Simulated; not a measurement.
# K3YF6 (P2_1/c): V_K (site 2), q = +1

How does the lattice of K3YF6 (P2_1/c) respond to V_K (site 2) at charge +1, and which states lie at the filling edge? The model is a cell of 60 host atoms with 1 K taken out.

Calculated with an electronic-structure code; plane-wave PAW DFT, PBEsol; relaxation and single points of a defect supercell at fixed charge in a uniform background.

## 1. Starting point

The cell holds 59 atoms: 17 K, 6 Y and 36 F. Its edges and angles: a = 14.166 Å, b = 9.071 Å, c = 10.839 Å, α = 67.1°, β = 120.0°, γ = 106.3°. It derives from K3YF6 (space group P2_1/c). Nearest the centre at fractional (0.425, 0.128, 0.742): F34 at 2.62 Å, F54 at 2.64 Å, F37 at 2.64 Å, F31 at 2.67 Å, F40 at 2.83 Å, F58 at 3.01 Å, F49 at 3.11 Å, F43 at 3.47 Å. The cell carries charge +1.

Coordinates:

```xyz
59
Lattice="12.5641 6.5432 -0.0336 -6.2821 6.5432 0.0168 -6.0781 0.0000 8.9747" Properties=species:S:1:pos:R:3 pbc="T T T"
K    -9.1487    6.8906    6.8140
K    -2.8666    6.8906    6.7972
K     3.4154    6.8906    6.7804
K    -6.2504    3.6190    6.6648
K     0.0316   10.1622    6.6480
K    -3.2114    6.1959    2.1775
K     3.0706    6.1959    2.1607
K     9.3527    6.1959    2.1439
K     0.1724    2.9243    2.3099
K     0.1724    9.4675    2.3099
K     6.4544    9.4675    2.2931
K    -6.1801    6.5432    4.4957
K     0.1020    6.5432    4.4789
K     6.3841    6.5432    4.4621
K    -3.1410    3.2716    0.0084
K     3.1410    3.2716   -0.0084
K     3.1410    9.8149   -0.0084
Y    -3.0390    3.2716    4.4873
Y     3.2430    3.2716    4.4705
Y     3.2430    9.8149    4.4705
Y     0.0000    0.0000    0.0000
Y     0.0000    6.5432    0.0000
Y     6.2821    6.5432   -0.0168
F    -0.7092    0.4224    2.0048
F    -0.7092    6.9657    2.0048
F     5.5728    6.9657    1.9880
F    -2.3298    3.6941    2.4825
F     3.9522    3.6941    2.4658
F     3.9522   10.2373    2.4658
F    -5.3688    6.1208    6.9699
F     0.9132    6.1208    6.9531
F     0.9132   12.6641    6.9531
F    -3.7482    2.8492    6.4921
F    -3.7482    9.3924    6.4921
F     2.5338    9.3924    6.4753
F    -7.1741    1.7454    8.2812
F    -7.1741    8.2887    8.2812
F    -0.8920    8.2887    8.2644
F    -8.2251    5.0171    5.1976
F    -1.9430    5.0171    5.1808
F     4.3390    5.0171    5.1640
F     1.0960    4.7978    0.6935
F     7.3781    4.7978    0.6767
F     7.3781   11.3411    0.6767
F    -4.1350    8.0694    3.7938
F     2.1470    8.0694    3.7771
F     8.4291    8.0694    3.7603
F    -4.7985    4.4427    4.0430
F     1.4836    4.4427    4.0262
F     1.4836   10.9860    4.0262
F     1.7594    1.1711    0.4443
F     1.7594    7.7143    0.4443
F     8.0415    7.7143    0.4275
F    -1.2796    2.1005    4.9317
F    -1.2796    8.6438    4.9317
F     5.0025    8.6438    4.9149
F    -7.8375    5.3722    8.5303
F    -1.5554    5.3722    8.5135
F    -1.5554   11.9154    8.5135
```

Known beforehand: the electronic dielectric constant, (2.04, 2.03, 2.02), and the static one, principal values (6.99, 8.32, 23.13), computed on the host (DFPT, PBEsol).

The cell's shortest repeat is 9.1 Å.

Spin is on, and the cell's moment is fixed at 2 μB.

## 2. Geometry, PBEsol

Each atom starts 0.05 Å or so off its site in a random direction. Forces are taken at one point at (¼, ¼, ¼). The cell holds 1 electron fewer than the neutral one, with a uniform background that keeps it neutral on the whole. The moment is locked at 2 μB to get this spin state; other moments, where tried, are runs of their own.

File qp1_M2.relax/input.yaml:

```yaml
crystal:
  lattice:
    - [12.56411558, 6.54324948, -0.03358046]
    - [-6.28205779, 6.54324948, 0.01679023]
    - [-6.07805911, 0.0, 8.9746594]
  atoms:
    - { symbol: K, position: [0.11001549, 0.94307041, 0.75789409] }
    - { symbol: K, position: [0.44334882, 0.60973708, 0.75789409] }
    - { symbol: K, position: [0.77668215, 0.27640374, 0.75789409] }
    - { symbol: K, position: [0.09204178, 0.46104412, 0.74210591] }
    - { symbol: K, position: [0.42537511, 0.12771078, 0.74210591] }
    - { symbol: K, position: [0.75870844, 0.79437745, 0.74210591] }
    - { symbol: K, position: [0.22331785, 0.72359626, 0.24210591] }
    - { symbol: K, position: [0.55665118, 0.39026292, 0.24210591] }
    - { symbol: K, position: [0.88998451, 0.05692959, 0.24210591] }
    - { symbol: K, position: [0.24129156, 0.20562255, 0.25789409] }
    - { symbol: K, position: [0.57462489, 0.87228922, 0.25789409] }
    - { symbol: K, position: [0.90795822, 0.53895588, 0.25789409] }
    - { symbol: K, position: [0.16666667, 0.83333333, 0.5] }
    - { symbol: K, position: [0.5, 0.5, 0.5] }
    - { symbol: K, position: [0.83333333, 0.16666667, 0.5] }
    - { symbol: K, position: [0.0, 0.5, 0.0] }
    - { symbol: K, position: [0.33333333, 0.16666667, 0.0] }
    - { symbol: K, position: [0.66666667, 0.83333333, 0.0] }
    - { symbol: "Y", position: [0.16666667, 0.33333333, 0.5] }
    - { symbol: "Y", position: [0.5, 0.0, 0.5] }
    - { symbol: "Y", position: [0.83333333, 0.66666667, 0.5] }
    - { symbol: "Y", position: [0.0, 0.0, 0.0] }
    - { symbol: "Y", position: [0.33333333, 0.66666667, 0.0] }
    - { symbol: "Y", position: [0.66666667, 0.33333333, 0.0] }
    - { symbol: F, position: [0.05599395, 0.00856767, 0.22357624] }
    - { symbol: F, position: [0.38932728, 0.67523434, 0.22357624] }
    - { symbol: F, position: [0.72266062, 0.341901, 0.22357624] }
    - { symbol: F, position: [0.1537138, 0.41084782, 0.27642376] }
    - { symbol: F, position: [0.48704713, 0.07751449, 0.27642376] }
    - { symbol: F, position: [0.82038046, 0.74418116, 0.27642376] }
    - { symbol: F, position: [0.27733938, 0.658099, 0.77642376] }
    - { symbol: F, position: [0.61067272, 0.32476566, 0.77642376] }
    - { symbol: F, position: [0.94400605, 0.99143233, 0.77642376] }
    - { symbol: F, position: [0.17961954, 0.25581884, 0.72357624] }
    - { symbol: F, position: [0.51295287, 0.92248551, 0.72357624] }
    - { symbol: F, position: [0.8462862, 0.58915218, 0.72357624] }
    - { symbol: F, position: [0.00569219, 0.26106281, 0.92226155] }
    - { symbol: F, position: [0.33902552, 0.92772948, 0.92226155] }
    - { symbol: F, position: [0.67235886, 0.59439615, 0.92226155] }
    - { symbol: F, position: [0.00547781, 0.76127719, 0.57773845] }
    - { symbol: F, position: [0.33881114, 0.42794386, 0.57773845] }
    - { symbol: F, position: [0.67214448, 0.09461053, 0.57773845] }
    - { symbol: F, position: [0.32764114, 0.40560385, 0.07773845] }
    - { symbol: F, position: [0.66097447, 0.07227052, 0.07773845] }
    - { symbol: F, position: [0.99430781, 0.73893719, 0.07773845] }
    - { symbol: F, position: [0.32785552, 0.90538947, 0.42226155] }
    - { symbol: F, position: [0.66118886, 0.57205614, 0.42226155] }
    - { symbol: F, position: [0.99452219, 0.23872281, 0.42226155] }
    - { symbol: F, position: [0.11680305, 0.56217338, 0.44987684] }
    - { symbol: F, position: [0.45013638, 0.22884005, 0.44987684] }
    - { symbol: F, position: [0.78346972, 0.89550672, 0.44987684] }
    - { symbol: F, position: [0.16918124, 0.00979519, 0.05012316] }
    - { symbol: F, position: [0.50251457, 0.67646186, 0.05012316] }
    - { symbol: F, position: [0.83584791, 0.34312853, 0.05012316] }
    - { symbol: F, position: [0.21653028, 0.10449328, 0.55012316] }
    - { symbol: F, position: [0.54986362, 0.77115995, 0.55012316] }
    - { symbol: F, position: [0.88319695, 0.43782662, 0.55012316] }
    - { symbol: F, position: [0.16415209, 0.65687147, 0.94987684] }
    - { symbol: F, position: [0.49748543, 0.32353814, 0.94987684] }
    - { symbol: F, position: [0.83081876, 0.99020481, 0.94987684] }
  supercell: [1, 1, 1]
  defects: [{ vacancy: 4 }]
total_charge: 1
basis:
  ecutwfc: 420
  xc_grid: 2
hamiltonian:
  xc: pbesol
kpoints:
  mp_grid: { grid: [1, 1, 1], shift: [0.25, 0.25, 0.25] }
magnetization:
  spin_polarized: true
  initial_magnetization: 2
  spin_locking: { lock_magnetization: hard }
scf:
  occupations: { method: fixed }
  max_iter: 80
output:
  forces: true
  charged_corrections:
    epsilon: [2.04, 2.03, 2.02]
    static_epsilon: [[8.87, 0.0, -5.17], [0.0, 8.32, 0.0], [-5.17, 0.0, 21.25]]
relax:
  f_tol: 0.02
  max_steps: 80
  random_displacement: { amplitude: 0.05, seed: 9685 }
checkpoint:
  write: "../qp1_M2.relax.run"
  compress: false
  write_wavefunctions: true
  write_every: 100000
```

Started as:

```console
$ dft run input.yaml --threads 4 --pin off --max-ram 7536MiB --backend cpu --events-out ev --progress --plain --runs-dir out
```

Numbers of over 12 decimals in the logs are rounded to 6 here.

Log:

```text
[... repeated set-up lines and file paths are left out, and long positions are rounded to six places ...]
Engine: dft, x86_64-unknown-linux-gnu
Pseudopotentials: kind: paw
Pseudopotential: K, paw, valence charge 9, recommended cutoff 420 eV (normal), K.paw
Pseudopotential: Y, paw, valence charge 11, recommended cutoff 420 eV (normal), Y.paw
Pseudopotential: F, paw, valence charge 7, recommended cutoff 420 eV (normal), F.paw
Functional definition: PBEsol
  exchange = pbesol_x
  correlation = pbesol_c
Crystal: 59 atoms, lattice volume = 1104.709 Å³
Basis set: ecut = 420 eV, 21597 PW (Γ), exchange–correlation on 192×128×150 points (8 copies of the dense FFT grid, shifted against one another)
Bands: 295, of which v1, the nominal top of the filled ones, is band 235 counted from 1 (234 counted from 0)
Symmetry: 1 space group operations
k-points: 1
Non-local potential: K, projectors of the file, l = 0: 3, l = 1: 2, l = 2: 2
Non-local potential: Y, projectors of the file, l = 0: 3, l = 1: 2, l = 2: 2, l = 3: 1
Non-local potential: F, projectors of the file, l = 0: 2, l = 1: 2, l = 2: 1
PAW form: soft (Blöchl's): semilocal exchange-correlation on the pseudo side does not see the compensation charge
PAW frozen core: K, regenerated for the run's functional, and the local potential with it (the file was generated under x = pbe(κ = 0.804, μ = 0.219515), c = pbe(β = 0.066725))
PAW frozen core: Y, regenerated for the run's functional, and the local potential with it (the file was generated under x = pbe(κ = 0.804, μ = 0.219515), c = pbe(β = 0.066725))
PAW frozen core: F, regenerated for the run's functional, and the local potential with it (the file was generated under x = pbe(κ = 0.804, μ = 0.219515), c = pbe(β = 0.066725))
PAW one-centre angular grid: K, 110 points (default); XC on 64 Gauss nodes
PAW one-centre angular grid: Y, 590 points (default); XC on 64 Gauss nodes
PAW one-centre angular grid: F, 110 points (default); XC on 64 Gauss nodes
Initial density: superposition of atomic densities (chi_scale 0.1, normalization cell, long waves kept (reshape's long-wave potential 0.59 eV rms))
Starting moments: Σ|m| = 2 μB on 59 of 59 sites
Initial wavefunctions: pseudopotential atomic-orbital guess
Functional: x = pbesol(κ = 0.804, μ = 0.123457), c = pbesol(β = 0.046)
SCF iter   1: F=—  HF=-77516.570360 eV  |F-HF|=—  |Δ(HF+E_count)|=         —  Δρ=7.89e-2 (↑7.03e-2 ↓7.89e-2)  dr2=2.29e2  dr2_m=1.88e0  M=2.000 μB ∫|m|=2.189 μB  β_m=0.30  ethr=3.10e-3  ⟨swp⟩=6.0  Hψ=1750  notcnv=0  defer=112
preconditioner: auto → Resta (q_TF=auto, 2.366 Å⁻¹)  ε∞=3.4  [insulator: Δε(μ)=0.150 eV  Ē_g=14.238 eV  n_scr=250 (ndim 8)  ℏωp=22.0 eV  f_vac=0.023  ε∞_Penn≈3.4]
spin=Collinear: Resta preconditioning applied to the charge; magnetization (m = ρ↑ − ρ↓) channel mixes plain (no charge-response kernel on spin).
SCF iter   2: F=—  HF=-77466.297358 eV  |F-HF|=—  |Δ(HF+E_count)|=    5.03e1  Δρ=4.00e-2 (↑2.18e-2 ↓4.00e-2)  dr2=4.90e1  dr2_m=2.55e0  M=2.000 μB ∫|m|=2.210 μB  β_m=0.35  ethr=3.10e-3  ⟨swp⟩=3.0  Hψ=1301  notcnv=0  defer=116
SCF iter   3: F=—  HF=-77458.441579 eV  |F-HF|=—  |Δ(HF+E_count)|=    7.86e0  Δρ=3.51e-2 (↑1.47e-2 ↓3.51e-2)  dr2=2.82e1  dr2_m=2.00e0  M=2.000 μB ∫|m|=2.223 μB  β_m=0.34  ethr=3.10e-3  ⟨swp⟩=2.5  Hψ=1061  notcnv=0  defer=116
SCF iter   4: F=—  HF=-77454.163951 eV  |F-HF|=—  |Δ(HF+E_count)|=    4.28e0  Δρ=3.11e-2 (↑8.83e-3 ↓3.11e-2)  dr2=1.64e1  dr2_m=2.05e0  M=2.000 μB ∫|m|=2.258 μB  β_m=0.45  ethr=3.10e-3  ⟨swp⟩=2.0  Hψ=980  notcnv=0  defer=116
SCF iter   5: F=—  HF=-77453.791323 eV  |F-HF|=—  |Δ(HF+E_count)|=   3.73e-1  Δρ=3.43e-2 (↑1.01e-2 ↓3.43e-2)  dr2=2.25e1  dr2_m=2.13e0  M=2.000 μB ∫|m|=2.263 μB  β_m=0.37  ethr=3.10e-3  ⟨swp⟩=2.0  Hψ=1060  notcnv=0  defer=116
SCF iter   6: F=—  HF=-77453.781885 eV  |F-HF|=—  |Δ(HF+E_count)|=   9.44e-3  Δρ=4.59e-2 (↑7.10e-3 ↓4.59e-2)  dr2=3.62e1  dr2_m=4.35e0  M=2.000 μB ∫|m|=2.323 μB  β_m=0.27  ethr=3.10e-3  ⟨swp⟩=2.0  Hψ=1060  notcnv=0  defer=116
SCF iter   7: F=—  HF=-77452.446460 eV  |F-HF|=—  |Δ(HF+E_count)|=    1.34e0  Δρ=2.91e-2 (↑5.04e-3 ↓2.91e-2)  dr2=1.23e1  dr2_m=2.07e0  M=2.000 μB ∫|m|=2.353 μB  β_m=0.31  ethr=3.10e-3  ⟨swp⟩=2.0  Hψ=761  notcnv=0  defer=116
SCF iter   8: F=—  HF=-77452.180281 eV  |F-HF|=—  |Δ(HF+E_count)|=   2.66e-1  Δρ=2.25e-2 (↑4.42e-3 ↓2.25e-2)  dr2=7.43e0  dr2_m=1.11e0  M=2.000 μB ∫|m|=2.276 μB  β_m=0.33  ethr=2.61e-3  ⟨swp⟩=1.0  Hψ=630  notcnv=0  defer=114
SCF iter   9: F=—  HF=-77451.929269 eV  |F-HF|=—  |Δ(HF+E_count)|=   2.51e-1  Δρ=2.47e-2 (↑3.68e-3 ↓2.47e-2)  dr2=8.46e0  dr2_m=1.50e0  M=2.000 μB ∫|m|=2.323 μB  β_m=0.31  ethr=1.58e-3  ⟨swp⟩=1.5  Hψ=585  notcnv=0  defer=115
SCF iter  10: F=—  HF=-77451.817147 eV  |F-HF|=—  |Δ(HF+E_count)|=   1.12e-1  Δρ=2.02e-2 (↑3.72e-3 ↓2.02e-2)  dr2=5.32e0  dr2_m=8.92e-1  M=2.000 μB ∫|m|=2.274 μB  β_m=0.30  ethr=1.58e-3  ⟨swp⟩=1.5  Hψ=631  notcnv=0  defer=116
SCF iter  11: F=—  HF=-77451.687874 eV  |F-HF|=—  |Δ(HF+E_count)|=   1.29e-1  Δρ=2.07e-2 (↑2.75e-3 ↓2.07e-2)  dr2=5.37e0  dr2_m=1.06e0  M=2.000 μB ∫|m|=2.297 μB  β_m=0.30  ethr=1.13e-3  ⟨swp⟩=2.0  Hψ=481  notcnv=0  defer=115
[...]
relax step   6: F+E_penalty+E_count = -77452.28198465 eV  Δ(F+E_penalty+E_count) = -9.696e-4 eV  max|allowed force component| = 1.429e-2 eV/Å  Δτ_max = 0.0310 Å  (59 SCF iters, accepted)
relax step   7: F+E_penalty+E_count = -77452.28246017 eV  Δ(F+E_penalty+E_count) = -4.755e-4 eV  max|allowed force component| = 1.593e-2 eV/Å  Δτ_max = 0.0311 Å  (57 SCF iters, accepted)
relax step   8: F+E_penalty+E_count = -77452.28275063 eV  Δ(F+E_penalty+E_count) = -2.905e-4 eV  max|allowed force component| = 3.055e-2 eV/Å  Δτ_max = 0.0412 Å  (52 SCF iters, accepted)
relax step   9: F+E_penalty+E_count = -77452.28299363 eV  Δ(F+E_penalty+E_count) = -2.430e-4 eV  max|allowed force component| = 2.044e-2 eV/Å  Δτ_max = 0.0089 Å  (37 SCF iters, dr2 threshold 9.33e-7 eV, accepted)
[...]
relax step  10: F+E_penalty+E_count = -77452.28314343 eV  Δ(F+E_penalty+E_count) = -1.498e-4 eV  max|allowed force component| = 9.927e-3 eV/Å  Δτ_max = 0.0078 Å  (38 SCF iters, accepted)
NSCF: frozen V_eff on 1 k-points
the band table was solved once a step of the walk had ended and its energy, with any forces and stress, was formed, with the checks that follow a solve (2547 applications of the Hamiltonian). They found nothing against the state; [...]
SCF converged after 38 iterations
Stability checked in part: among states of this total moment the steps that led to this state did not find it unstable. No probe was made; neither looks for a lower state of another moment (fixed_total_moment; see scf.lower_state_search)
Magnetization: 2.0000 μB (236.0000 up, 234.0000 down)
Absolute magnetization: 2.1632 μB (∫|ρ↑−ρ↓|, with the PAW one-centre terms)
Spin contamination: 0.0014 ħ² per cell (⟨S²⟩ above its minimum at these occupations)
Per-site moments (μB) at R_I (Å): [(-3.0989253480252614e-5, 1.082948), (0.000125718, 1.052004), (-3.728687969953785e-5, 1.081540), [... 56 left out ...]
Free energy (F): -77452.283143 eV
Harris-Foulkes:  -77452.283143 eV  (|F-HF|=1.64e-9)
Internal energy: -77452.283143 eV  (E = F + TS)
E sigma→0 (E₀):  -77452.283143 eV
Fermi energy:    0.527431 (↑ 0.456434, ↓ 0.527431) eV
--- Per-component energies (eV) ---
  E_band       = -4094.208777
  E_kinetic    = 13576.819331
  E_local      = -38463.007877  (includes V_loc(G=0)·N_el)
  E_nonlocal   = 3191.585410
  E_hartree    = 14213.753674
  E_xc         = -6143.666032
  E_vxc        = -7638.463747  (∫ρ·V_xc dr)
  E_paw        = -36556.748639  (= ΣΔE_a)
  E_vpaw       = -3188.722310  (= ΣTr[D̂ρ^β])
  E_aug_tail   = 0.072960  (compensation charges beyond the density's cutoff)
  E_ewald      = -27275.346590
  E_core_change = 4.254619  (= ΣΔE_core)
  E_smearing   = -0.000000  (= −TS)
  E_closure    = 0.000000  (closes the sum)
  E_deformation_potential = 11.953583  (in the stress; not in F)
  Σ components = -77452.283143   (vs F -77452.283143, Δ=0.00e0)
--- Forces (eV/Å), atoms counted from 1 ---
  atom   1  K     -0.00074512     0.00067685    -0.00038675
  atom   2  K     -0.00022891     0.00089502     0.00129219
  [... 10 atoms left out ...]
  atom  13  K      0.00040254     0.00028634    -0.00053236
  [... 9 atoms left out ...]
  atom  23  Y     -0.00483963     0.00113356     0.00992682
  [... 7 atoms left out ...]
  atom  31  F      0.00052929     0.00037214    -0.00575443
  [... 2 atoms left out ...]
  atom  34  F      0.00001568     0.00181906     0.00076717
  [... 2 atoms left out ...]
  atom  37  F      0.00046674    -0.00250725    -0.00036490
  [... 2 atoms left out ...]
  atom  40  F     -0.00095350    -0.00109287    -0.00119912
  [... 2 atoms left out ...]
  atom  43  F      0.00130355    -0.00071939     0.00114150
  [... 5 atoms left out ...]
  atom  49  F     -0.00035247     0.00091682    -0.00170724
  [... 4 atoms left out ...]
  atom  54  F     -0.00175287     0.00188064    -0.00017931
  [... 3 atoms left out ...]
  atom  58  F     -0.00064598    -0.00020294    -0.00180536
  [... 1 atom left out ...]
  max |Σ_I F_I| component: 1.08e-5 eV/Å
--- Charged-cell corrections in eV (Makov–Payne, q = +1.000 e, ε = [[8.870, 0.000, -5.170], [0.000, 8.320, 0.000], [-5.170, 0.000, 21.250]]) ---
  F (periodic)     = -77452.283143  (uncorrected; the corrections below are reported, never added to it)
  E_corr1          = +0.161852  (monopole, q²α_M/2ε̄L, of the cell on which ε is isotropic)
  F Makov-Payne    = -77452.121291  (F + E_corr1; no measured alignment; for a localised charge, not one spread in a band: unchecked)
  no potential alignment in this run, which stands beside a crystal: run the host's input off dft write-host-input, and read the two finished runs by dft place-levels (neither reads a slab, a wire or a sheet, whose cell leaves a vacuum)
--- Band table (eV) ---
  k-point 0 ↑: bands = ["-37.0871", "-37.0757", "-37.0592", "-37.0472", [... 287 left out ...] "11.6359", "11.6714", "11.7197", "11.7317"]
  k-point 0 ↓: bands = ["-37.0898", "-37.0784", "-37.0621", "-37.0499", [... 287 left out ...] "11.6422", "11.6780", "11.7266", "11.7389"]
--- Relaxed structure (10 steps of the walk, 10 accepted, 0 SCFs on fresh bases) ---
  F+E_penalty+E_count = -77452.28314343 eV   max|allowed force component| = 9.927e-3 eV/Å
  atoms:
    - { symbol: K, position: [0.109583, 0.943672, 0.753075] }
    - { symbol: K, position: [0.440045, 0.606029, 0.762480] }
    [... 10 atoms left out ...]
    - { symbol: K, position: [0.494569, 0.489433, 0.503127] }
    [... 9 atoms left out ...]
    - { symbol: Y, position: [0.665800, 0.326591, 0.004539] }
    [... 7 atoms left out ...]
    - { symbol: F, position: [0.619315, 0.351746, 0.777137] }
    [... 2 atoms left out ...]
    - { symbol: F, position: [0.541059, 0.889060, 0.725727] }
    [... 2 atoms left out ...]
    - { symbol: F, position: [0.323142, 0.915412, 0.930856] }
    [... 2 atoms left out ...]
    - { symbol: F, position: [0.323992, 0.483725, 0.543129] }
    [... 2 atoms left out ...]
    - { symbol: F, position: [0.668411, 0.068725, 0.089925] }
    [... 5 atoms left out ...]
    - { symbol: F, position: [0.454181, 0.240306, 0.422976] }
    [... 4 atoms left out ...]
    - { symbol: F, position: [0.193568, 0.103149, 0.534345] }
    [... 3 atoms left out ...]
    - { symbol: F, position: [0.506988, 0.345741, 0.972663] }
    [... 1 atom left out ...]
```

The job ended after 8.3 min (4 threads of Intel Xeon 6975P-C (Granite Rapids), shared host; peak memory 3.6 GiB; 32 min of CPU time).

Relaxation path:

```csv
step,energy less that of the first step (eV),largest force component (eV/Å)
1,0.0000,0.8394
2,-0.5415,0.3492
3,-0.6901,0.1606
4,-0.7198,0.0617
5,-0.7239,0.0240
6,-0.7249,0.0143
7,-0.7253,0.0159
8,-0.7256,0.0306
9,-0.7259,0.0204
10,-0.7260,0.0099
```

The atoms that moved most (Å, from the sites as typed, ahead of the random displacement, the mean shift of all atoms taken out):

```csv
atom,dx,dy,dz,length
F34,0.552,-0.034,0.017,0.554
F40,-0.324,0.269,-0.309,0.523
F58,-0.156,0.209,0.204,0.331
F55,0.136,0.100,-0.270,0.319
F38,0.125,0.114,0.258,0.308
F49,0.145,0.103,-0.242,0.300
F54,-0.182,-0.158,-0.141,0.279
F37,-0.172,-0.183,0.077,0.263
```

The largest force component ends at 0.0099 eV/Å, within the tolerance of 0.02 eV/Å. The energy fell by 0.73 eV, counted from the randomly displaced start.

The atoms nearest to the centre after the run:

```csv
atom,distance (Å)
F31,2.871
F37,2.883
F54,2.915
F34,3.160
F58,3.343
F40,3.350
F49,3.405
K13,3.541
F43,3.585
```

[end of part 1 of 2]

[Logs are printed without paths, hosts, clocks, repeated set-up lines and the standing remarks that a program may print on its own settings, such as how far it seeks lower states.]

[Hosts, paths, dates, database ids (printed as entryN), source tags and the programs' standing remarks are cut or masked in the printed files.]

[A defect's name tells the site on which it was built; relaxed atoms can leave that site.]

[For some hosts the program warned that the k-mesh of the response run may be too coarse for force constants and the static dielectric constant; such warnings are not shown here.]
